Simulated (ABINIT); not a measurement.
**KBr (Pm-3m): G0W0 in ABINIT against the bands in the self-energy**

How does the gap of KBr (Pm-3m) converge in the bands in the self-energy?

Program: ABINIT 10.8.3. Level of theory: LDA and many-body steps on it, plane waves. Results are calculated unless marked as measured.

Most raw output is cut from this account.

## Step 1: Starting point

It takes space group Pm-3m (No. 221, cubic). Conventional cell: a = 4.043 Å, b = 4.043 Å, c = 4.043 Å, α = 90.00°, β = 90.00°, γ = 90.00°. Nearest to K lie 8 Br at 3.50 Å. Br has 8 K at 3.50 Å nearest. Farther neighbours and most contacts between anions are not listed.

The cell and positions are those that the Materials Project relaxed with its own functionals (PBE, PBE+U or r2SCAN), kept fixed. This is not the form that KBr usually takes at ambient conditions.

## Step 2: Screening, 2×2×2 mesh, 115 bands, screening to 176.9 eV

This step: ABINIT 10.8.3; RPA screening on LDA, plane waves, norm-conserving pseudopotentials.

The RPA dielectric matrix is built and inverted for each q.

File run.abi:

```
acell 3*1.0 Angstrom
rprim 
  4.043499000000 0.000000000000 0.000000000000
  0.000000000000 4.043499000000 0.000000000000
  0.000000000000 0.000000000000 4.043499000000
ntypat 2
znucl 19 35
natom 2
typat 1 2
xred 
  0.000000000000 0.000000000000 0.000000000000
  0.500000000000 0.500000000000 0.500000000000
pp_dirpath "pseudos"
pseudos "K.upf, Br.upf"
ecut 32
ngkpt 2 2 2
nshiftk 1
shiftk 0 0 0
kptopt 1
chksymbreak 0
istwfk *1
occopt 1
irdwfk 1
optdriver 3
nband 115
ecuteps 6.5
inclvkb 2
awtr 1
symchi 1
indata_prefix "in"
outdata_prefix "out"
tmpdata_prefix "tmp"
```

Command:

```console
$ OMP_NUM_THREADS=1 mpirun -n 4 abinit run.abi > log
```

Run time: 5 s. Hardware: 4 MPI ranks of Arm Neoverse V2, shared host; peak memory 0.57 GiB; 20 s of CPU time.

Numbers from this step:

```
ε∞ with local fields, on this mesh, along the program's q direction : 3.768
the same without local fields                                       : 4.422
plasma frequency                                                    : 18.27 eV
plane waves in the screening matrix                                 : 365
```

Local fields lower ε∞ by 15 %. On a Γ-centred mesh this coarse the value itself is usually too large, while a short band sum pulls it down.

## Step 3: 16 bands

This step: G0W0 on LDA, plane waves, norm-conserving pseudopotentials.

Changes to run.abi since step 2:

```diff
@@ -23,8 +23,17 @@
 irdwfk 1
-optdriver 3
-nband 115
+optdriver 4
+nband 16
+gwcalctyp 0
+ecutsigx 32
+symsigma 1
+nkptgw 2
+kptgw 
+  0.5000000000 0.5000000000 0.0000000000
+  0.0000000000 0.0000000000 0.0000000000
+bdgw 
+  6 10
+  6 11
 ecuteps 6.5
-inclvkb 2
-awtr 1
-symchi 1
+irdscr 1
+ppmodel 1
 indata_prefix "in"
```

It took 3.3 s on 4 MPI ranks; peak memory 0.57 GiB.

Numbers from this step:

```
G0W0 gap on the points computed              : 5.373 eV
starting gap on the mesh                     : 3.473 eV
k of the valence top                         : 0.5, 0.5, 0
k of the conduction bottom                   : 0, 0, 0
Z at the valence top                         : 0.822
Z at the conduction bottom                   : 0.857
least direct G0W0 gap on the computed points : 5.699 eV
```

## Step 4: 17 bands

Changes to run.abi since step 3:

```diff
@@ -24,3 +24,3 @@
 optdriver 4
-nband 16
+nband 17
 gwcalctyp 0
```

Wall time 3.6 s (4 MPI ranks); peak memory 0.57 GiB.

This step gave:

```yaml
g0w0_gap_on_the_points_computed: 5.377 eV
starting_gap_on_the_mesh: 3.473 eV
k_of_the_valence_top: 0.5, 0.5, 0
k_of_the_conduction_bottom: 0, 0, 0
z_at_the_valence_top: 0.821
z_at_the_conduction_bottom: 0.856
least_direct_g0w0_gap_on_the_computed_points: 5.722 eV
```

## Step 5: 35 bands

The self-energy is evaluated for the states that the input lists, and the levels follow from it, in one-shot runs by the linearised quasiparticle equation.

Changes to run.abi since step 4:

```diff
@@ -24,3 +24,3 @@
 optdriver 4
-nband 17
+nband 35
 gwcalctyp 0
```

It took 4.7 s on 4 MPI ranks; peak memory 0.57 GiB; 18 s of CPU time.

This step gave:

```yaml
g0w0_gap_on_the_points_computed: 5.645 eV
starting_gap_on_the_mesh: 3.473 eV
k_of_the_valence_top: 0.5, 0.5, 0
k_of_the_conduction_bottom: 0, 0, 0
least_direct_g0w0_gap_on_the_computed_points: 5.951 eV
```

The gap on the mesh goes from 3.47 eV to 5.64 eV, a correction of +2.17 eV.

## Step 6: 70 bands

Changes to run.abi since step 5:

```diff
@@ -24,3 +24,3 @@
 optdriver 4
-nband 35
+nband 70
 gwcalctyp 0
```

The job ended after 7.1 s (4 MPI ranks; peak memory 0.64 GiB).

This step gave:

* G0W0 gap on the points computed: 5.832 eV
* starting gap on the mesh: 3.473 eV
* k of the valence top: 0.5, 0.5, 0
* k of the conduction bottom: 0, 0, 0
* least direct G0W0 gap on the computed points: 6.123 eV

Against the run before, the gap moves by +0.187 eV.

## Step 7: 115 bands

Changes to run.abi since step 6:

```diff
@@ -24,3 +24,3 @@
 optdriver 4
-nband 70
+nband 115
 gwcalctyp 0
```

Wall time 10 s (4 MPI ranks); peak memory 0.72 GiB.

This step gave:

```yaml
g0w0_gap_on_the_points_computed: 5.911 eV
starting_gap_on_the_mesh: 3.473 eV
k_of_the_valence_top: 0.5, 0.5, 0
k_of_the_conduction_bottom: 0, 0, 0
least_direct_g0w0_gap_on_the_computed_points: 6.195 eV
```

Against the run before, the gap moves by +0.079 eV.

## Step 8: The runs together

Times are wall times on 4 MPI ranks of Arm Neoverse V2, shared host, good to a factor of about two. A run's time includes the screening step that it read.

```
      run   mesh  bands  screening cutoff (eV)  DFT gap (eV)  gap on the mesh (eV)  direct (eV)  ε∞ used   time
 16 bands  2×2×2     16                  176.9         3.473                 5.373        5.699     3.77  8.3 s
 17 bands  2×2×2     17                  176.9         3.473                 5.377        5.722     3.77  8.6 s
 35 bands  2×2×2     35                  176.9         3.473                 5.645        5.951     3.77  9.7 s
 70 bands  2×2×2     70                  176.9         3.473                 5.832        6.123     3.77   12 s
115 bands  2×2×2    115                  176.9         3.473                 5.911        6.195     3.77   15 s
```

## Step 9: What came out

```json
{"16 bands": "5.373 eV", "17 bands": "5.377 eV", "35 bands": "5.645 eV", "70 bands": "5.832 eV", "115 bands": "5.911 eV", "known limits": "not at the basis limit; no spin-orbit coupling; coarse k mesh"}
```

**Reading.** The setting moved: bands in the self-energy. From 16 bands to 115 bands the gap moves by +0.54 eV. The last step still moves it by +0.079 eV. Bands and screening cutoff are coupled, so a series along one setting does not show full convergence. Bands and cutoff are finite, so the gap is not at the basis limit. The miss can reach some tenths of an eV and take either sign; the mesh is an error of its own. In the G0W0 runs levels were corrected at 2 k points alone, so a gap called «on the mesh» is the least over those, and an edge elsewhere would be missed. The 2×2×2 mesh is coarse for this cell, which bears on the long-range parts of exchange and screening. The many-body steps are scalar-relativistic: spin-orbit coupling is not in them.

[Paths, hosts, dates, memory and timing lines, banners, echoed tables and standing remarks are left out of the program output.]

[Logs are printed without paths, hosts, clocks, repeated set-up lines and the standing remarks that a program may print on its own settings, such as how far it seeks lower states.]

[Runs of the session that timed out or met a known fault of the program may be left out.]

[Hosts, paths, dates, database ids (printed as entryN), source tags and the programs' standing remarks are cut or masked in the printed files.]

[G0W0 gaps are taken among the corrected bands and points alone; a level outside them can change the order at an edge.]

[Where the unnamed code stands beside ABINIT at settings called matched, ABINIT's density can come from a denser mesh and the files from another edition; pairs whose starting gaps differed by over 0.03 eV were left out, so agreement reads better than it is.]
